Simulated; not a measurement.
**AlN (F-43m): Nb_Al, q = −1**

How does the lattice of AlN (F-43m) respond to Nb_Al at charge −1, and which states lie at the filling edge? The model is a cell of 54 host atoms with 1 Al taken out and 1 Nb put in.

Main program and level: unnamed code; plane-wave PAW DFT, r2SCAN; relaxation and single points of a defect supercell at fixed charge in a uniform background.

**1. Set-up**

The cell holds 54 atoms: 26 Al, 27 N and 1 Nb. Its edges and angles: a = 9.269 Å, b = 9.269 Å, c = 9.269 Å, α = 60.0°, β = 60.0°, γ = 60.0°. It derives from AlN (space group F-43m). Nearest the centre at fractional (0.333, 0.667, 0.667): Nb35 at 0.00 Å, N34 at 1.89 Å, N30 at 1.89 Å, N18 at 1.89 Å, N36 at 1.89 Å, Al23 at 3.09 Å, Al31 at 3.09 Å, Al5 at 3.09 Å. The cell carries charge −1.

Coordinates:

```xyz
54
Lattice="0.0000 6.5542 6.5542 6.5542 0.0000 6.5542 6.5542 6.5542 0.0000" Properties=species:S:1:pos:R:3 pbc="T T T"
Al    0.0000    0.0000    0.0000
N     1.0924    1.0924    1.0924
Al    2.1847    2.1847    0.0000
N     3.2771    3.2771    1.0924
Al    4.3695    4.3695    0.0000
N     5.4618    5.4618    1.0924
Al    2.1847    0.0000    2.1847
N     3.2771    1.0924    3.2771
Al    4.3695    2.1847    2.1847
N     5.4618    3.2771    3.2771
Al    6.5542    4.3695    2.1847
N     7.6466    5.4618    3.2771
Al    4.3695    0.0000    4.3695
N     5.4618    1.0924    5.4618
Al    6.5542    2.1847    4.3695
N     7.6466    3.2771    5.4618
Al    8.7389    4.3695    4.3695
N     9.8313    5.4618    5.4618
Al    0.0000    2.1847    2.1847
N     1.0924    3.2771    3.2771
Al    2.1847    4.3695    2.1847
N     3.2771    5.4618    3.2771
Al    4.3695    6.5542    2.1847
N     5.4618    7.6466    3.2771
Al    2.1847    2.1847    4.3695
N     3.2771    3.2771    5.4618
Al    4.3695    4.3695    4.3695
N     5.4618    5.4618    5.4618
Al    6.5542    6.5542    4.3695
N     7.6466    7.6466    5.4618
Al    4.3695    2.1847    6.5542
N     5.4618    3.2771    7.6466
Al    6.5542    4.3695    6.5542
N     7.6466    5.4618    7.6466
Nb    8.7389    6.5542    6.5542
N     9.8313    7.6466    7.6466
Al    0.0000    4.3695    4.3695
N     1.0924    5.4618    5.4618
Al    2.1847    6.5542    4.3695
N     3.2771    7.6466    5.4618
Al    4.3695    8.7389    4.3695
N     5.4618    9.8313    5.4618
Al    2.1847    4.3695    6.5542
N     3.2771    5.4618    7.6466
Al    4.3695    6.5542    6.5542
N     5.4618    7.6466    7.6466
Al    6.5542    8.7389    6.5542
N     7.6466    9.8313    7.6466
Al    4.3695    4.3695    8.7389
N     5.4618    5.4618    9.8313
Al    6.5542    6.5542    8.7389
N     7.6466    7.6466    9.8313
Al    8.7389    8.7389    8.7389
N     9.8313    9.8313    9.8313
```

The host's dielectric constants go in as inputs: 4.64 for the electrons alone, 8.51 with the ions, computed on the host (DFPT, PBEsol, on the r2SCAN cell), and a cell off the functional's own equilibrium shifts the ionic part.

The cell's shortest repeat is 9.3 Å.

The total moment is held at 1 μB.

**2. Relaxing the atoms, r2SCAN**

Each atom starts 0.05 Å or so off its site in a random direction: a symmetric start keeps its symmetry, and would miss off-centre moves and Jahn–Teller distortions. Forces are taken at one point at (¼, ¼, ¼). The cell holds 1 electron more than the neutral one, with a uniform background that keeps it neutral on the whole. The electron count is odd, so at least one spin is unpaired; this run locks the moment at 1 μB.

The input, qm1_M1.relax/input.yaml:

```yaml
crystal:
  lattice:
    - [0.0, 6.55418986, 6.55418986]
    - [6.55418986, 0.0, 6.55418986]
    - [6.55418986, 6.55418986, 0.0]
  atoms:
    - { symbol: Al, position: [0.0, 0.0, 0.0] }
    - { symbol: "N", position: [0.08333333, 0.08333333, 0.08333333] }
    - { symbol: Al, position: [0.0, 0.0, 0.33333333] }
    - { symbol: "N", position: [0.08333333, 0.08333333, 0.41666667] }
    - { symbol: Al, position: [0.0, 0.0, 0.66666667] }
    - { symbol: "N", position: [0.08333333, 0.08333333, 0.75] }
    - { symbol: Al, position: [0.0, 0.33333333, 0.0] }
    - { symbol: "N", position: [0.08333333, 0.41666667, 0.08333333] }
    - { symbol: Al, position: [0.0, 0.33333333, 0.33333333] }
    - { symbol: "N", position: [0.08333333, 0.41666667, 0.41666667] }
    - { symbol: Al, position: [0.0, 0.33333333, 0.66666667] }
    - { symbol: "N", position: [0.08333333, 0.41666667, 0.75] }
    - { symbol: Al, position: [0.0, 0.66666667, 0.0] }
    - { symbol: "N", position: [0.08333333, 0.75, 0.08333333] }
    - { symbol: Al, position: [0.0, 0.66666667, 0.33333333] }
    - { symbol: "N", position: [0.08333333, 0.75, 0.41666667] }
    - { symbol: Al, position: [0.0, 0.66666667, 0.66666667] }
    - { symbol: "N", position: [0.08333333, 0.75, 0.75] }
    - { symbol: Al, position: [0.33333333, 0.0, 0.0] }
    - { symbol: "N", position: [0.41666667, 0.08333333, 0.08333333] }
    - { symbol: Al, position: [0.33333333, 0.0, 0.33333333] }
    - { symbol: "N", position: [0.41666667, 0.08333333, 0.41666667] }
    - { symbol: Al, position: [0.33333333, 0.0, 0.66666667] }
    - { symbol: "N", position: [0.41666667, 0.08333333, 0.75] }
    - { symbol: Al, position: [0.33333333, 0.33333333, 0.0] }
    - { symbol: "N", position: [0.41666667, 0.41666667, 0.08333333] }
    - { symbol: Al, position: [0.33333333, 0.33333333, 0.33333333] }
    - { symbol: "N", position: [0.41666667, 0.41666667, 0.41666667] }
    - { symbol: Al, position: [0.33333333, 0.33333333, 0.66666667] }
    - { symbol: "N", position: [0.41666667, 0.41666667, 0.75] }
    - { symbol: Al, position: [0.33333333, 0.66666667, 0.0] }
    - { symbol: "N", position: [0.41666667, 0.75, 0.08333333] }
    - { symbol: Al, position: [0.33333333, 0.66666667, 0.33333333] }
    - { symbol: "N", position: [0.41666667, 0.75, 0.41666667] }
    - { symbol: Nb, position: [0.33333333, 0.66666667, 0.66666667], spin: 1.0 }
    - { symbol: "N", position: [0.41666667, 0.75, 0.75] }
    - { symbol: Al, position: [0.66666667, 0.0, 0.0] }
    - { symbol: "N", position: [0.75, 0.08333333, 0.08333333] }
    - { symbol: Al, position: [0.66666667, 0.0, 0.33333333] }
    - { symbol: "N", position: [0.75, 0.08333333, 0.41666667] }
    - { symbol: Al, position: [0.66666667, 0.0, 0.66666667] }
    - { symbol: "N", position: [0.75, 0.08333333, 0.75] }
    - { symbol: Al, position: [0.66666667, 0.33333333, 0.0] }
    - { symbol: "N", position: [0.75, 0.41666667, 0.08333333] }
    - { symbol: Al, position: [0.66666667, 0.33333333, 0.33333333] }
    - { symbol: "N", position: [0.75, 0.41666667, 0.41666667] }
    - { symbol: Al, position: [0.66666667, 0.33333333, 0.66666667] }
    - { symbol: "N", position: [0.75, 0.41666667, 0.75] }
    - { symbol: Al, position: [0.66666667, 0.66666667, 0.0] }
    - { symbol: "N", position: [0.75, 0.75, 0.08333333] }
    - { symbol: Al, position: [0.66666667, 0.66666667, 0.33333333] }
    - { symbol: "N", position: [0.75, 0.75, 0.41666667] }
    - { symbol: Al, position: [0.66666667, 0.66666667, 0.66666667] }
    - { symbol: "N", position: [0.75, 0.75, 0.75] }
  host:
    repeats: [3, 3, 3]
    atoms:
      - { symbol: Al, position: [0.0, 0.0, 0.0] }
      - { symbol: "N", position: [0.25, 0.25, 0.25] }
total_charge: -1
basis:
  ecutwfc: 500
  xc_grid: 2
hamiltonian:
  xc: r2scan
  pseudopotentials: { kind: paw, paw: { folder: soft_1 } }
kpoints:
  mp_grid: { grid: [1, 1, 1], shift: [0.25, 0.25, 0.25] }
magnetization:
  spin_polarized: true
  initial_magnetization: 1
  spin_locking: { lock_magnetization: hard }
scf:
  occupations: { method: fixed }
  max_iter: 80
output:
  forces: true
  charged_corrections:
    epsilon: 4.64
    static_epsilon: 8.51
    defect_position: [0.333333, 0.666667, 0.666667]
relax:
  f_tol: 0.02
  max_steps: 80
  random_displacement: { amplitude: 0.05, seed: 3539 }
checkpoint:
  write: "../qm1_M1.relax.run"
  compress: false
  write_wavefunctions: true
  write_every: 100000
```

Started as:

```
> dft run input.yaml --threads 4 --pin off --max-ram 7536MiB --backend cpu --events-out ev --progress --plain --runs-dir out
```

Numbers of over 12 decimals in the logs are rounded to 6 here.

The log of the run:

```text
[... repeated set-up lines and file paths are left out, and long positions are rounded to six places ...]
Warning: This run holds its total moment fixed (magnetization.spin_locking.lock_magnetization: hard) and mixes its density by anderson or broyden (scf.mixing.algorithm, typed or taken by auto). [...]
Engine: dft, aarch64-unknown-linux-gnu
Pseudopotentials: kind: paw
Pseudopotential: Al, paw, valence charge 3, recommended cutoff 500 eV (meta_gga), soft_1/Al.paw
Pseudopotential: N, paw, valence charge 5, recommended cutoff 500 eV (meta_gga), soft_1/N.paw
Pseudopotential: Nb, paw, valence charge 13, recommended cutoff 500 eV (meta_gga), soft_1/Nb.paw
Functional definition: r2SCAN
  parameter k0 = 0.174
  parameter k1 = 0.065
  parameter a1 = 4.9479
  exchange = r2scan_x(k0 = k0, k1 = k1, a1 = a1)
  correlation = r2scan_c
Crystal: 54 atoms, lattice volume = 563.102 Å³
Basis set: ecut = 500 eV, 14331 PW (Γ), exchange–correlation on 144×144×144 points (8 copies of the dense FFT grid, shifted against one another)
Bands: 168, of which v1, the nominal top of the filled ones, is band 114 counted from 1 (113 counted from 0)
Symmetry: 1 space group operations
k-points: 1
Non-local potential: Al, projectors of the file, l = 0: 2, l = 1: 2, l = 2: 1
Non-local potential: N, projectors of the file, l = 0: 2, l = 1: 2, l = 2: 1
Non-local potential: Nb, projectors of the file, l = 0: 3, l = 1: 2, l = 2: 2, l = 3: 1
PAW form: soft (Blöchl's): semilocal exchange-correlation on the pseudo side does not see the compensation charge
PAW frozen core: Al, regenerated for the run's functional (the file was generated under x = pbe(κ = 0.804, μ = 0.219515), c = pbe(β = 0.066725))
PAW frozen core: N, regenerated for the run's functional (the file was generated under x = pbe(κ = 0.804, μ = 0.219515), c = pbe(β = 0.066725))
PAW frozen core: Nb, regenerated for the run's functional (the file was generated under x = pbe(κ = 0.804, μ = 0.219515), c = pbe(β = 0.066725))
PAW one-centre angular grid: Al, 302 points (default); XC on 160 Gauss nodes
PAW one-centre angular grid: N, 302 points (default); XC on 160 Gauss nodes
PAW one-centre angular grid: Nb, 590 points (default); XC on 160 Gauss nodes
Initial density: superposition of atomic densities (chi_scale 0.1, normalization cell, long waves kept (reshape's long-wave potential 0.20 eV rms))
Starting moments: Σ|m| = 1 μB on 1 of 54 sites
Initial wavefunctions: pseudopotential atomic-orbital guess
Functional: x = r2scan, c = r2scan; τ floored in thin density (d = 2e-4 eV/Å³)
SCF iter   1: F=—  HF=-29095.690672 eV  |F-HF|=—  |Δ(HF+E_count)|=         —  Δρ=6.54e-2 (↑6.52e-2 ↓6.54e-2)  dr2=1.24e2  dr2_τ=3.65e0  dr2_m=1.47e-1  M=1.000 μB ∫|m|=1.119 μB  β_m=1.20  ethr=3.10e-3  ⟨swp⟩=4.0  Hψ=1086  notcnv=0  defer=100
preconditioner: auto → Resta (q_TF=auto, 2.345 Å⁻¹)  ε∞=3.4  [insulator: Δε(μ)=0.016 eV  Ē_g=14.928 eV  n_scr=112 (ndim 8)  ℏωp=23.2 eV  f_vac=0.000  ε∞_Penn≈3.4]
spin=Collinear: Resta preconditioning applied to the charge; magnetization (m = ρ↑ − ρ↓) channel mixes plain (no charge-response kernel on spin).
SCF iter   2: F=—  HF=-29073.189177 eV  |F-HF|=—  |Δ(HF+E_count)|=    2.25e1  Δρ=3.46e-2 (↑3.42e-2 ↓3.46e-2)  dr2=3.27e1  dr2_τ=2.78e-1  dr2_m=3.94e-2  M=1.000 μB ∫|m|=1.863 μB  β_m=1.20  ethr=3.10e-3  ⟨swp⟩=3.0  Hψ=592  notcnv=0  defer=102  κ⁻¹=1.0e0(r=1)
SCF iter   3: F=—  HF=-29069.930474 eV  |F-HF|=—  |Δ(HF+E_count)|=    3.26e0  Δρ=1.79e-2 (↑1.77e-2 ↓1.79e-2)  dr2=5.06e0  dr2_τ=7.48e-2  dr2_m=7.36e-3  M=1.000 μB ∫|m|=2.457 μB  β_m=1.20  ethr=3.10e-3  ⟨swp⟩=3.0  Hψ=652  notcnv=0  defer=103  κ⁻¹=1.0e-1(r=2)
SCF iter   4: F=—  HF=-29070.322934 eV  |F-HF|=—  |Δ(HF+E_count)|=   3.92e-1  Δρ=1.24e-2 (↑1.24e-2 ↓1.24e-2)  dr2=1.72e0  dr2_τ=2.74e-2  dr2_m=5.12e-3  M=1.000 μB ∫|m|=2.463 μB  β_m=1.20  ethr=2.23e-3  ⟨swp⟩=2.5  Hψ=406  notcnv=0  defer=103  κ⁻¹=9.1e-3(r=3)
SCF iter   5: F=—  HF=-29070.495671 eV  |F-HF|=—  |Δ(HF+E_count)|=   1.73e-1  Δρ=3.57e-3 (↑3.44e-3 ↓3.57e-3)  dr2=2.69e-1  dr2_τ=2.38e-3  dr2_m=1.66e-3  M=1.000 μB ∫|m|=2.323 μB  β_m=1.20  ethr=7.56e-4  ⟨swp⟩=2.0  Hψ=359  notcnv=0  defer=105  κ⁻¹=1.4e-3(r=4)
SCF iter   6: F=—  HF=-29070.519247 eV  |F-HF|=—  |Δ(HF+E_count)|=   2.36e-2  Δρ=2.14e-3 (↑2.14e-3 ↓1.42e-3)  dr2=5.76e-2  dr2_τ=1.76e-3  dr2_m=6.47e-3  M=1.000 μB ∫|m|=2.365 μB  β_m=1.20  ethr=1.18e-4  ⟨swp⟩=2.0  Hψ=359  notcnv=0  defer=105  κ⁻¹=9.4e-4(r=5)
SCF iter   7: F=—  HF=-29070.535473 eV  |F-HF|=—  |Δ(HF+E_count)|=   1.62e-2  Δρ=1.16e-3 (↑1.16e-3 ↓8.02e-4)  dr2=2.62e-2  dr2_τ=3.32e-4  dr2_m=8.15e-4  M=1.000 μB ∫|m|=2.369 μB  β_m=1.20  ethr=2.54e-5  ⟨swp⟩=3.0  Hψ=476  notcnv=0  defer=105  κ⁻¹=1.2e-4(r=6)
SCF iter   8: F=—  HF=-29070.537276 eV  |F-HF|=—  |Δ(HF+E_count)|=   1.80e-3  Δρ=4.95e-4 (↑4.84e-4 ↓4.95e-4)  dr2=3.61e-3  dr2_τ=7.03e-5  dr2_m=1.03e-4  M=1.000 μB ∫|m|=2.374 μB  β_m=1.20  ethr=1.16e-5  ⟨swp⟩=3.0  Hψ=477  notcnv=0  defer=105  κ⁻¹=2.7e-5(r=7)
SCF iter   9: F=—  HF=-29070.538280 eV  |F-HF|=—  |Δ(HF+E_count)|=   1.00e-3  Δρ=2.82e-4 (↑2.66e-4 ↓2.82e-4)  dr2=1.17e-3  dr2_τ=1.66e-5  dr2_m=3.68e-5  M=1.000 μB ∫|m|=2.378 μB  β_m=1.20  ethr=1.59e-6  ⟨swp⟩=2.0  Hψ=565  notcnv=0  defer=105  κ⁻¹=7.2e-6(r=8)
[...]
relax step   6: F+E_penalty+E_count = -29073.41961379 eV  Δ(F+E_penalty+E_count) = -1.434e-3 eV  max|allowed force component| = 1.959e-2 eV/Å  Δτ_max = 0.0057 Å  (8 SCF iters, dr2 threshold 5.12e-7 eV, accepted)
[...]
relax step   7: F+E_penalty+E_count = -29073.41961382 eV  Δ(F+E_penalty+E_count) = -2.470e-8 eV  max|allowed force component| = 1.961e-2 eV/Å  Δτ_max = 0.0000 Å  (2 SCF iters, accepted)
NSCF: frozen V_eff on 1 k-points
the band table was solved once a step of the walk had ended and its energy, with any forces and stress, was formed, with the checks that follow a solve (1917 applications of the Hamiltonian). They found nothing against the state; [...]
iter 1 solved again at ethr=3.39e-11 eV; its pass at ethr=3.10e-3 eV (dr2=7.71e-8 eV) is discarded
SCF iter   1: F=—  HF=-29073.419614 eV  |F-HF|=—  |Δ(HF+E_count)|=         —  Δρ=2.15e-6 (↑2.15e-6 ↓1.78e-6)  dr2=7.72e-8  dr2_τ=5.71e-10  dr2_m=7.94e-10  M=1.000 μB ∫|m|=2.497 μB  β_m=1.20  ethr=3.39e-11  ⟨swp⟩=1.0  Hψ=940  notcnv=0
SCF iter   2: F=-29073.419614 eV  HF=-29073.419614 eV  |F-HF|=1.40e-8  |Δ(HF+E_count)|=   1.70e-8  Δρ=1.74e-6 (↑1.74e-6 ↓1.48e-6)  dr2=5.39e-8  dr2_τ=3.21e-10  dr2_m=2.65e-10  M=1.000 μB ∫|m|=2.497 μB  ethr=3.39e-11  ⟨swp⟩=3.0  Hψ=798  notcnv=0
SCF 8 converged in 2 iterations: F = -29073.419614 eV  dr2 = 5.39e-8
NSCF: frozen V_eff on 1 k-points
the band table was solved once a step of the walk had ended and its energy, with any forces and stress, was formed, with the checks that follow a solve (1307 applications of the Hamiltonian). They found nothing against the state; [...]
SCF converged after 2 iterations
Stability not checked: this state was not tested for a lower state beside it, because the mixer in use, unlike msr1, does not test its closes by its own steps (another_mixer; see scf.mixing.algorithm and scf.lower_state_search)
Magnetization: 1.0000 μB (114.0000 up, 113.0000 down)
Absolute magnetization: 2.5317 μB (∫|ρ↑−ρ↓|, with the PAW one-centre terms)
Spin contamination: 0.9812 ħ² per cell (⟨S²⟩ above its minimum at these occupations)
Per-site moments (μB) at R_I (Å): [(-0.000813811, 0.769811), (-0.00144054, 0.777588), (0.000519978, 0.779018), [... 51 left out ...]
Free energy (F): -29073.419614 eV
Harris-Foulkes:  -29073.419614 eV  (|F-HF|=1.40e-8)
Internal energy: -29073.419614 eV  (E = F + TS)
E sigma→0 (E₀):  -29073.419614 eV
Fermi energy:    10.612207 (↑ 10.612207, ↓ 10.489228) eV
--- Per-component energies (eV) ---
  E_band       = 199.915704
  E_kinetic    = 4645.093280
  E_local      = -6911.053198  (includes V_loc(G=0)·N_el)
  E_nonlocal   = 1267.503806
  E_hartree    = 2595.484309
  E_xc         = -2736.575723
  E_vxc        = -3390.075404  (∫ρ·V_xc dr)
  E_paw        = -18963.178858  (= ΣΔE_a)
  E_vpaw       = -785.582221  (= ΣTr[D̂ρ^β])
  E_aug_tail   = -0.000150  (compensation charges beyond the density's cutoff)
  E_vtau       = 183.057643  (kinetic-family band-sum trace: ∫τ·v_τ [+ j·A + Jᵃ·Aᵃ] dr)
  E_ewald      = -8968.139590
  E_core_change = -2.553490  (= ΣΔE_core)
  E_smearing   = -0.000000  (= −TS)
  E_closure    = -0.000000  (closes the sum)
  E_deformation_potential = -17.590299  (in the stress; not in F)
  Σ components = -29073.419614   (vs F -29073.419614, Δ=0.00e0)
--- Forces (eV/Å), atoms counted from 1 ---
  atom   1  Al    -0.00144967     0.00180196     0.00150523
  atom   2  N      0.00424310     0.00011419    -0.00651710
  [... 2 atoms left out ...]
  atom   5  Al     0.00943495     0.00223772    -0.00460266
  [... 7 atoms left out ...]
  atom  13  Al     0.00215039    -0.00158491    -0.00756981
  [... 4 atoms left out ...]
  atom  18  N     -0.00231707    -0.01288892    -0.00201340
  [... 4 atoms left out ...]
  atom  23  Al     0.00574100    -0.00899928    -0.00409991
  [... 6 atoms left out ...]
  atom  30  N     -0.00734259     0.00043923     0.00561476
  atom  31  Al     0.01983719     0.01524018    -0.00456994
  [... 2 atoms left out ...]
  atom  34  N     -0.01273103    -0.01600045    -0.00240393
  atom  35  Nb     0.01037629     0.01942684     0.01095217
  atom  36  N     -0.00094153    -0.00110390    -0.00045541
  [... 16 atoms left out ...]
  atom  53  Al     0.00668647     0.00483744    -0.00353045
  [... 1 atom left out ...]
  max |Σ_I F_I| component: 1.16e-2 eV/Å
--- Charged-cell corrections in eV (Makov–Payne, q = -1.000 e, ε = 8.510) ---
  F (periodic)     = -29073.419614  (uncorrected; the corrections below are reported, never added to it)
  E_corr1          = +0.295917  (monopole, q²α_M/2εL)
  F Makov-Payne    = -29073.123697  (F + E_corr1; no measured alignment; for a localised charge, not one spread in a band: unchecked)
  no potential alignment in this run, which stands beside a crystal: run the host's input off dft write-host-input, and read the two finished runs by dft place-levels (neither reads a slab, a wire or a sheet, whose cell leaves a vacuum)
--- Band table (eV) ---
  k-point 0 ↑: bands = ["-46.5993", "-22.4115", "-22.3928", "-22.0123", [... 160 left out ...] "18.4458", "18.5615", "18.6120", "18.6564"]
  k-point 0 ↓: bands = ["-45.8320", "-21.6103", "-21.6073", "-20.8597", [... 160 left out ...] "18.4670", "18.5499", "18.6236", "18.6594"]
--- Relaxed structure (7 steps of the walk, 7 accepted, 0 SCFs on fresh bases) ---
  F+E_penalty+E_count = -29073.41961382 eV   max|allowed force component| = 1.961e-2 eV/Å
  atoms:
    - { symbol: Al, position: [-0.000986, 0.001310, 0.000273] }
    - { symbol: N, position: [0.083118, 0.085096, 0.082287] }
    [... 2 atoms left out ...]
    - { symbol: Al, position: [-0.004153, 0.006070, 0.663740] }
    [... 7 atoms left out ...]
    - { symbol: Al, position: [0.004610, 0.665007, 0.000502] }
    [... 4 atoms left out ...]
    - { symbol: N, position: [0.055948, 0.763680, 0.753407] }
    [... 4 atoms left out ...]
    - { symbol: Al, position: [0.334443, 0.004909, 0.663999] }
    [... 6 atoms left out ...]
    - { symbol: N, position: [0.428689, 0.391022, 0.753163] }
    - { symbol: Al, position: [0.329750, 0.664613, -0.000152] }
    [... 2 atoms left out ...]
    - { symbol: N, position: [0.422557, 0.757248, 0.397047] }
    - { symbol: Nb, position: [0.321540, 0.656761, 0.696965] }
    - { symbol: N, position: [0.427308, 0.762235, 0.752456] }
    [... 16 atoms left out ...]
    - { symbol: Al, position: [0.670025, 0.669321, 0.663979] }
    [... 1 atom left out ...]
```

It took 2.4 min on 4 threads of Arm Neoverse V1, shared host; peak memory 1.9 GiB.

Step by step:

```
step  energy less that of the first step (eV)  largest force component (eV/Å)
   1                                   0.0000                          3.1302
   2                                  -2.0915                          1.6075
   3                                  -2.7875                          0.4500
   4                                  -2.8671                          0.2161
   5                                  -2.8792                          0.0699
   6                                  -2.8807                          0.0196
   7                                  -2.8807                          0.0196
```

The atoms that moved most (Å, from the sites as typed, ahead of the random displacement, the mean shift of all atoms taken out):

```
atom      dx      dy      dz  length
Nb35   0.127   0.125  -0.146   0.230
 N18   0.105  -0.153  -0.093   0.208
 N30  -0.154   0.103  -0.093   0.207
 N36   0.090   0.090   0.146   0.194
 N34  -0.088  -0.086   0.083   0.148
 N14   0.050   0.001  -0.001   0.050
Al31  -0.021  -0.021  -0.041   0.050
 N26   0.001   0.050   0.000   0.050
```

The largest force component ends at 0.0196 eV/Å, within the tolerance of 0.02 eV/Å. The energy fell by 2.88 eV, counted from the randomly displaced start.

Neighbours of Nb35 at the end:

```
atom  distance (Å)
 N18         2.027
 N30         2.028
 N36         2.036
 N34         2.270
Al25         2.877
Al13         2.877
Al31         2.884
Al17         3.124
Al29         3.125
 Al5         3.138
Al47         3.141
Al23         3.144
Al53         3.145
```

(Continued in part 2 of 2.)

[Logs are printed without paths, hosts, clocks, repeated set-up lines and the standing remarks that a program may print on its own settings, such as how far it seeks lower states.]

[Hosts, paths, dates, database ids (printed as entryN), source tags and the programs' standing remarks are cut or masked in the printed files.]

[A defect's name tells the site on which it was built; relaxed atoms can leave that site.]

[For some hosts the program warned that the k-mesh of the response run may be too coarse for force constants and the static dielectric constant; such warnings are not shown here.]
